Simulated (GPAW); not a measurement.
# Cost against accuracy in the optics of Ge

Aim: to see which settings the spectrum of Ge depends on, and what each costs.

Program: GPAW 26.7.0. Level of theory: DFT, PBE, plane-wave PAW (GPAW data sets), scalar-relativistic, RPA, optical limit. Results are calculated unless marked as measured.

Report form: the programs' logs are mostly left out.

### 1. Set-up

Symmetry: Fd-3m, No. 227, cubic system. Conventional cell: a = 5.658 Å, b = 5.658 Å, c = 5.658 Å, α = 90.00°, β = 90.00°, γ = 90.00°. Nearest to Ge lie 4 Ge at 2.45 Å.

As a file:

```
Ge
1.0
     0.00000    2.82891    2.82891
     2.82891    0.00000    2.82891
     2.82891    2.82891    0.00000
Ge
2
Direct
  0.75000 0.75000 0.75000
  0.50000 0.50000 0.50000
```

### 2. Dielectric function, RPA

Transitions between filled and empty bands, summed over the zone, give the optical response, so mesh, band count and broadening shape it.

The induced potential is part of this response.

File df.py:

```python
from gpaw.response.df import DielectricFunction

df = DielectricFunction('full.gpw', frequencies={'type': 'nonlinear', 'domega0': 0.03, 'omega2': 8},
                        ecut=50,
                        eta=0.15,
                        nbands=27,
                        rate=0.1,
                        txt='df.txt')
for direction in ['x']:
    df.get_dielectric_function(xc='RPA', direction=direction, filename=f'df_{direction}.csv')
```

On the command line:

```sh
OMP_NUM_THREADS=1 python df.py
```

Run time: 5.3 s. Hardware: 1 thread of Arm Neoverse V2, shared host; peak memory 0.17 GiB.

The Im ε, E ∥ x has structure finer than the step of the table below, so its rows give means over 0.5 eV, whole bins alone (the curve runs from 0.305 to 14.0 eV). Peaks (eV: height): 1.59: 29.3, 3.76: 30.1, 4.70: 16.8.

Sum at mesh points, not converged in k. Table of Im ε, E ∥ x by photon energy; means over each step:

| photon energy (eV) | Im ε, E ∥ x |
| --- | --- |
| 1.0 | 7.29 |
| 1.5 | 21.3 |
| 2.0 | 14.5 |
| 2.5 | 13.6 |
| 3.0 | 16.2 |
| 3.5 | 22.9 |
| 4.0 | 17.7 |
| 4.5 | 14.6 |
| 5.0 | 12.8 |
| 5.5 | 6.24 |
| 6.0 | 4.58 |
| 6.5 | 4.24 |
| 7.0 | 3.42 |
| 7.5 | 2.05 |
| 8.0 | 2.04 |
| 8.5 | 1.54 |
| 9.0 | 1.75 |
| 9.5 | 1.26 |
| 10.0 | 1.06 |
| 10.5 | 1.02 |
| 11.0 | 0.883 |
| 11.5 | 0.675 |
| 12.0 | 0.614 |
| 12.5 | 0.568 |
| 13.0 | 0.504 |
| 13.5 | 0.436 |

### 3. Scissors of 0.4 eV

A scissors shift moves all empty bands up rigidly, as a cheap stand-in for the quasiparticle correction.

Edit df.py of step 2 so:

```diff
@@ -7,2 +7,3 @@
                         rate=0.1,
+                        eshift=0.4,
                         txt='df.txt')
```

On the command line:

```sh
OMP_NUM_THREADS=1 python df.py
```

Wall time 0.84 s (1 thread); peak memory 0.12 GiB.

The run ended with an error.

The program's message: “AssertionError: A rigid energy shift cannot be applied to the conduction bands if there is no band gap”

### 4. Scissors of 0.8 eV

The gap is opened by hand; the transitions move up and the static response falls.

Edit df.py of step 3 so:

```diff
@@ -7,3 +7,3 @@
                         rate=0.1,
-                        eshift=0.4,
+                        eshift=0.8,
                         txt='df.txt')
```

On the command line:

```sh
OMP_NUM_THREADS=1 python df.py
```

Elapsed: 0.84 s, on 1 thread; peak memory 0.12 GiB.

The run ended with an error.

The program's message: “AssertionError: A rigid energy shift cannot be applied to the conduction bands if there is no band gap”

### 5. Scissors of 1.2 eV

Edit df.py of step 4 so:

```diff
@@ -7,3 +7,3 @@
                         rate=0.1,
-                        eshift=0.8,
+                        eshift=1.2,
                         txt='df.txt')
```

On the command line:

```sh
OMP_NUM_THREADS=1 python df.py
```

Elapsed: 0.84 s, on 1 thread; peak memory 0.12 GiB.

The run ended with an error.

The program's message: “AssertionError: A rigid energy shift cannot be applied to the conduction bands if there is no band gap”

### 6. Scissors of 1.6 eV

Edit df.py of step 5 so:

```diff
@@ -7,3 +7,3 @@
                         rate=0.1,
-                        eshift=1.2,
+                        eshift=1.6,
                         txt='df.txt')
```

On the command line:

```sh
OMP_NUM_THREADS=1 python df.py
```

The job ended after 0.84 s (1 thread; peak memory 0.12 GiB).

The run ended with an error.

The program's message: “AssertionError: A rigid energy shift cannot be applied to the conduction bands if there is no band gap”

### 7. Scissors of 2 eV

Edit df.py of step 6 so:

```diff
@@ -7,3 +7,3 @@
                         rate=0.1,
-                        eshift=1.6,
+                        eshift=2.0,
                         txt='df.txt')
```

On the command line:

```sh
OMP_NUM_THREADS=1 python df.py
```

Wall time 0.85 s (1 thread); peak memory 0.12 GiB.

The run ended with an error.

The program's message: “AssertionError: A rigid energy shift cannot be applied to the conduction bands if there is no band gap”

### 8. What came out

In words: The carriers' damping of 0.1 eV is typed, not computed; it shapes the response at the lowest energies. GPAW's carrier term has the form −ωp²/(ω + i·rate)², which damps like twice the rate and fails at low energy, so the curves leave the lowest energies out. In the base run the sum runs over mesh points 0.17 Å⁻¹ apart with no interpolation, so peaks are partly noise of the mesh, and the Drude plasma energy, a sum over the Fermi surface, isn't converged. Besides steps told in other documents, this task had 5 steps that the program refused or didn't finish; those not told in a step above aren't shown.

[Machine, clock and banner lines and Python warnings are left out of the logs.]

[Logs are printed without paths, hosts, clocks, repeated set-up lines and the standing remarks that a program may print on its own settings, such as how far it seeks lower states.]

[Hosts, paths, dates, database ids (printed as entryN), source tags and the programs' standing remarks are cut or masked in the printed files.]
